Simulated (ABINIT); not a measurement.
# A GW chain in ABINIT: Na2H6Pt (Fm-3m)

Wanted: ground state, empty states, screening and self-energy for Na2H6Pt (Fm-3m).

Program: ABINIT 10.8.3. Level of theory: PBEsol and many-body steps on it, plane waves. Results are calculated unless marked as measured.

This is a report of a sequence of runs, with most program output left out.

**1. The starting structure**

It takes space group Fm-3m (No. 225, cubic). Conventional cell: a = 7.259 Å, b = 7.259 Å, c = 7.259 Å, α = 90.00°, β = 90.00°, γ = 90.00°. Nearest to Na lie 12 H at 2.57 Å. Nearest to H lie 1 Pt at 1.64 Å and 4 H at 2.32 Å and 4 Na at 2.57 Å. Nearest to Pt lie 6 H at 1.64 Å. Farther neighbours are not listed.

Coordinates:

```cif
data_structure
_symmetry_space_group_name_H-M 'Fm-3m'
_symmetry_Int_Tables_number 225
_cell_length_a 7.2586
_cell_length_b 7.2586
_cell_length_c 7.2586
_cell_angle_alpha 90.000
_cell_angle_beta 90.000
_cell_angle_gamma 90.000
_cell_volume 382.44
loop_
_atom_site_label
_atom_site_type_symbol
_atom_site_symmetry_multiplicity
_atom_site_Wyckoff_symbol
_atom_site_fract_x
_atom_site_fract_y
_atom_site_fract_z
_atom_site_occupancy
Na1 Na 8 c 0.25000 0.25000 0.75000 1
H1 H 24 e 0.00000 0.00000 0.77446 1
Pt1 Pt 4 a 0.00000 0.00000 0.00000 1
```

The cell and positions are those that the Materials Project relaxed with its own functionals (PBE, PBE+U or r2SCAN), kept fixed.

**2. Ground state**

This step: ABINIT 10.8.3; DFT, PBEsol with spin-orbit coupling, plane waves, norm-conserving pseudopotentials.

The ground-state density comes first.

run.abi reads:

```
acell 3*1.0 Angstrom
rprim 
  0.000000000000 3.629315950000 3.629315950000
  3.629315950000 0.000000000000 3.629315950000
  3.629315950000 3.629315950000 0.000000000000
ntypat 3
znucl 11 1 78
natom 9
typat 1 1 2 2 2 2 2 2 3
xred 
  0.750000000000 0.750000000000 0.750000000000
  0.250000000000 0.250000000000 0.250000000000
  0.774464350000 0.774464350000 0.225535650000
  0.225535650000 0.774464350000 0.225535650000
  0.774464350000 0.225535650000 0.225535650000
  0.225535650000 0.225535650000 0.774464350000
  0.774464350000 0.225535650000 0.774464350000
  0.225535650000 0.774464350000 0.774464350000
  0.000000000000 0.000000000000 0.000000000000
pp_dirpath "pseudos"
pseudos "Na.upf, H.upf, Pt.upf"
ecut 38
nspinor 2
ngkpt 4 4 4
nshiftk 1
shiftk 0 0 0
kptopt 1
chksymbreak 0
nband 58
occopt 1
tolvrs 1e-10
nstep 60
prtwf 0
optforces 0
optstress 0
indata_prefix "in"
outdata_prefix "out"
tmpdata_prefix "tmp"
```

Command:

```bash
OMP_NUM_THREADS=1 mpirun -n 4 abinit run.abi > log
```

Run time: 4 min. Hardware: 4 MPI ranks of Arm Neoverse N1, shared host; peak memory 0.55 GiB.

Numbers from this step:

```
total energy               : -6139.2905 eV
gap                        : 3.280 eV
k of the valence top       : 0.5, 0, 0
k of the conduction bottom : 0.5, 0.5, 0
least direct gap           : 4.073 eV
```

The gap is indirect, with the least direct gap 0.79 eV higher.

**3. Bands along the symmetry lines**

Levels along a band path, at the cheap level, show where the edges lie and whether the meshes to come will hold them.

Changes to run.abi since step 2:

```diff
@@ -23,14 +23,40 @@
 nspinor 2
-ngkpt 4 4 4
-nshiftk 1
-shiftk 0 0 0
-kptopt 1
-chksymbreak 0
+iscf -2
+irdden 1
+kptopt 0
+nkpt 26
+kpt 
+  0.00000000 0.00000000 0.00000000
+  0.12500000 0.00000000 0.12500000
+  0.25000000 0.00000000 0.25000000
+  0.37500000 0.00000000 0.37500000
+  0.50000000 0.00000000 0.50000000
+  0.53125000 0.06250000 0.53125000
+  0.56250000 0.12500000 0.56250000
+  0.59375000 0.18750000 0.59375000
+  0.62500000 0.25000000 0.62500000
+  0.37500000 0.37500000 0.75000000
+  0.28125000 0.28125000 0.56250000
+  0.18750000 0.18750000 0.37500000
+  0.09375000 0.09375000 0.18750000
+  0.00000000 0.00000000 0.00000000
+  0.12500000 0.12500000 0.12500000
+  0.25000000 0.25000000 0.25000000
+  0.37500000 0.37500000 0.37500000
+  0.50000000 0.50000000 0.50000000
+  0.50000000 0.43750000 0.56250000
+  0.50000000 0.37500000 0.62500000
+  0.50000000 0.31250000 0.68750000
+  0.50000000 0.25000000 0.75000000
+  0.50000000 0.18750000 0.68750000
+  0.50000000 0.12500000 0.62500000
+  0.50000000 0.06250000 0.56250000
+  0.50000000 0.00000000 0.50000000
+istwfk *1
 nband 58
-occopt 1
-tolvrs 1e-10
-nstep 60
+nbdbuf 6
+tolwfr 1e-08
+nstep 40
 prtwf 0
-optforces 0
-optstress 0
+prtvol 0
 indata_prefix "in"
```

It took 6.2 min on 4 MPI ranks; peak memory 0.69 GiB; 25 min of CPU time.

Numbers from this step:

```
gap                        : 3.280 eV
k of the valence top       : 0.5, 0.5, 0.5
k of the conduction bottom : 0.5, 0, 0.5
least direct gap           : 4.073 eV
```

The gap is 3.280 eV, as in the run before at this level.

Electronic bands along the path, in eV, zero at the top of the highest filled band:

```
    point  band 39  band 40  band 41  band 42  band 43  band 44  band 45  band 46
        Γ    -0.22    -0.22    -0.22    -0.22     5.60     5.60     7.11     7.11
  halfway    -0.72    -0.72    -0.45    -0.45     4.58     4.58     7.10     7.10
        X    -1.03    -1.03    -0.79    -0.79     3.28     3.28     6.67     6.67
  halfway    -1.03    -1.03    -0.79    -0.79     3.50     3.50     6.78     6.78
        U    -1.00    -1.00    -0.63    -0.63     4.02     4.02     6.59     6.59
jump to K    -1.00    -1.00    -0.63    -0.63     4.02     4.02     6.59     6.59
  halfway    -0.73    -0.73    -0.11    -0.11     5.61     5.61     5.85     5.85
        Γ    -0.22    -0.22    -0.22    -0.22     5.60     5.60     7.11     7.11
  halfway    -0.51    -0.51    -0.10    -0.10     6.07     6.07     6.11     6.11
        L    -0.51    -0.51     0.00     0.00     5.48     5.48     5.62     5.62
  halfway    -0.86    -0.86    -0.37    -0.37     4.77     4.77     5.82     5.82
        W    -1.09    -1.09    -0.89    -0.89     4.42     4.42     5.99     5.99
  halfway    -1.05    -1.05    -0.85    -0.85     3.72     3.72     6.82     6.82
        X    -1.03    -1.03    -0.79    -0.79     3.28     3.28     6.67     6.67
```

**4. Empty states on the mesh, 2×2×2 mesh, 146 bands**

The sums over transitions need many empty states on a uniform mesh; this step solves for them.

run.abi reads:

```
acell 3*1.0 Angstrom
rprim 
  0.000000000000 3.629315950000 3.629315950000
  3.629315950000 0.000000000000 3.629315950000
  3.629315950000 3.629315950000 0.000000000000
ntypat 3
znucl 11 1 78
natom 9
typat 1 1 2 2 2 2 2 2 3
xred 
  0.750000000000 0.750000000000 0.750000000000
  0.250000000000 0.250000000000 0.250000000000
  0.774464350000 0.774464350000 0.225535650000
  0.225535650000 0.774464350000 0.225535650000
  0.774464350000 0.225535650000 0.225535650000
  0.225535650000 0.225535650000 0.774464350000
  0.774464350000 0.225535650000 0.774464350000
  0.225535650000 0.774464350000 0.774464350000
  0.000000000000 0.000000000000 0.000000000000
pp_dirpath "pseudos"
pseudos "Na.upf, H.upf, Pt.upf"
ecut 38
nspinor 2
ngkpt 2 2 2
nshiftk 1
shiftk 0 0 0
kptopt 1
chksymbreak 0
iscf -2
irdden 1
istwfk *1
nband 146
nbdbuf 12
tolwfr 1e-09
nstep 60
prtvol 0
indata_prefix "in"
outdata_prefix "out"
tmpdata_prefix "tmp"
```

Wall time 3.2 min (4 MPI ranks); peak memory 0.43 GiB; 13 min of CPU time.

This step gave:

```
gap                                                           : 3.280 eV
k of the valence top                                          : 0.5, 0, 0
k of the conduction bottom                                    : 0.5, 0.5, 0
least direct gap                                              : 4.073 eV
k points computed                                             : 3
lowest point of the top converged band, above the valence top : 31.51 eV
```

On this mesh the gap is 3.280 eV.

**5. Screening, 2×2×2 mesh, 134 bands, screening to 98 eV**

The RPA dielectric matrix is built and inverted for each q.

This step: RPA screening on PBEsol with spin-orbit coupling, plane waves, norm-conserving pseudopotentials.

Changes to run.abi since step 4:

```diff
@@ -28,10 +28,11 @@
 chksymbreak 0
-iscf -2
-irdden 1
 istwfk *1
-nband 146
-nbdbuf 12
-tolwfr 1e-09
-nstep 60
-prtvol 0
+occopt 1
+irdwfk 1
+optdriver 3
+nband 134
+ecuteps 3.6
+inclvkb 0
+awtr 1
+symchi 1
 indata_prefix "in"
```

Elapsed: 47 s, on 4 MPI ranks; peak memory 1.6 GiB.

Numbers from this step:

```
ε∞ with local fields, on this mesh, along the program's q direction : 3.848
the same without local fields                                       : 4.733
plasma frequency                                                    : 24.61 eV
plane waves in the screening matrix                                 : 181
```

Local fields lower ε∞ by 19 %. On a Γ-centred mesh this coarse the value itself is usually too large, while a short band sum pulls it down.

**6. Self-energy, 2×2×2 mesh, 134 bands, screening to 98 eV**

The self-energy is evaluated for the states that the input lists, and the levels follow from it, in one-shot runs by the linearised quasiparticle equation.

This step: G0W0 on PBEsol with spin-orbit coupling, plane waves, norm-conserving pseudopotentials.

Changes to run.abi since step 5:

```diff
@@ -31,8 +31,19 @@
 irdwfk 1
-optdriver 3
+optdriver 4
 nband 134
+gwcalctyp 0
+ecutsigx 38
+symsigma 0
+nkptgw 3
+kptgw 
+  0.5000000000 0.0000000000 0.0000000000
+  0.5000000000 0.5000000000 0.0000000000
+  0.0000000000 0.0000000000 0.0000000000
+bdgw 
+  39 46
+  39 46
+  39 48
 ecuteps 3.6
-inclvkb 0
-awtr 1
-symchi 1
+irdscr 1
+ppmodel 1
 indata_prefix "in"
```

Wall time 99 s (4 MPI ranks); peak memory 2 GiB; 6.6 min of CPU time.

This step gave:

```
G0W0 gap on the points computed              : 5.405 eV
starting gap on the mesh                     : 3.280 eV
k of the valence top                         : 0.5, 0, 0
k of the conduction bottom                   : 0.5, 0.5, 0
Z at the valence top                         : 0.821
Z at the conduction bottom                   : 0.839
least direct G0W0 gap on the computed points : 5.889 eV
```

The gap on the mesh goes from 3.28 eV to 5.40 eV, a correction of +2.13 eV.

Limits: finite bands, cutoff and mesh; screening head approximate; d states lean on the start; coarse k mesh. v1 is the top filled band, c1 the lowest empty one. The levels before and after the correction (eV, zero at the valence-band top of each column):

```
           conduction bottom  valence top
Kohn-Sham               3.28         0.00
     G0W0               5.41         0.00
```

```
                       level  energy (eV)
Kohn-Sham       (0.5 0 0) v3       -0.510
Kohn-Sham    (0.5 0 0) v2-v1        0.000
Kohn-Sham    (0.5 0 0) c1-c2        5.477
Kohn-Sham       (0.5 0 0) c3        5.621
Kohn-Sham     (0.5 0.5 0) v3       -1.028
Kohn-Sham  (0.5 0.5 0) v2-v1       -0.793
Kohn-Sham  (0.5 0.5 0) c1-c2        3.280
Kohn-Sham     (0.5 0.5 0) c3        6.668
     G0W0       (0.5 0 0) v3       -0.506
     G0W0    (0.5 0 0) v2-v1        0.000
     G0W0    (0.5 0 0) c1-c2        7.837
     G0W0       (0.5 0 0) c3        8.011
     G0W0     (0.5 0.5 0) v3       -0.484
     G0W0  (0.5 0.5 0) v2-v1       -0.905
     G0W0  (0.5 0.5 0) c1-c2        5.405
     G0W0     (0.5 0.5 0) c3        8.768
```

**7. Where the time went**

Times are wall times on 4 MPI ranks of Arm Neoverse N1, shared host, good to a factor of about two.

```
                          step     time  share  memory (GiB)
                  ground state    4 min   25 %          0.55
bands along the symmetry lines  6.2 min   39 %          0.69
      empty states on the mesh  3.2 min   20 %          0.43
                     screening     47 s    5 %           1.6
                   self-energy     99 s   10 %           2.0
```

**8. What came out**

```json
{"PBEsol gap": "3.28 eV, indirect", "G0W0 gap on the mesh": "5.40 eV", "GW settings": "2×2×2 mesh, 134 bands, screening to 98 eV, Godby-Needs plasmon pole", "known limits": "not at the basis limit; screening head approximate; d states lean on the start; coarse k mesh"}
```

In words: G0W0 moves the gap on the mesh from 3.28 eV to 5.40 eV (+2.13 eV), with Z of 0.82 and 0.84 at the edges. Local fields lower the RPA ε∞ on this mesh from 4.73 to 3.85; a Γ-centred mesh this coarse tends to raise both, most where the direct gap is narrow, while a short band sum lowers them. The dearest step here is «bands along the symmetry lines». Bands and cutoff are finite, so the gap is not at the basis limit. The miss can reach some tenths of an eV and take either sign; the mesh is an error of its own. The 2×2×2 mesh is coarse for this cell, which bears on the long-range parts of exchange and screening. The long-wavelength limit of the screening leaves out the non-local commutator, which shifts ε∞. With d states at the gap, one-shot GW leans hard on its start.

[Paths, hosts, dates, memory and timing lines, banners, echoed tables and standing remarks are left out of the program output.]

[Logs are printed without paths, hosts, clocks, repeated set-up lines and the standing remarks that a program may print on its own settings, such as how far it seeks lower states.]

[Runs of the session that timed out or met a known fault of the program may be left out.]

[Hosts, paths, dates, database ids (printed as entryN), source tags and the programs' standing remarks are cut or masked in the printed files.]

[G0W0 gaps are taken among the corrected bands and points alone; a level outside them can change the order at an edge.]

[Where the unnamed code stands beside ABINIT at settings called matched, ABINIT's density can come from a denser mesh and the files from another edition; pairs whose starting gaps differed by over 0.03 eV were left out, so agreement reads better than it is.]
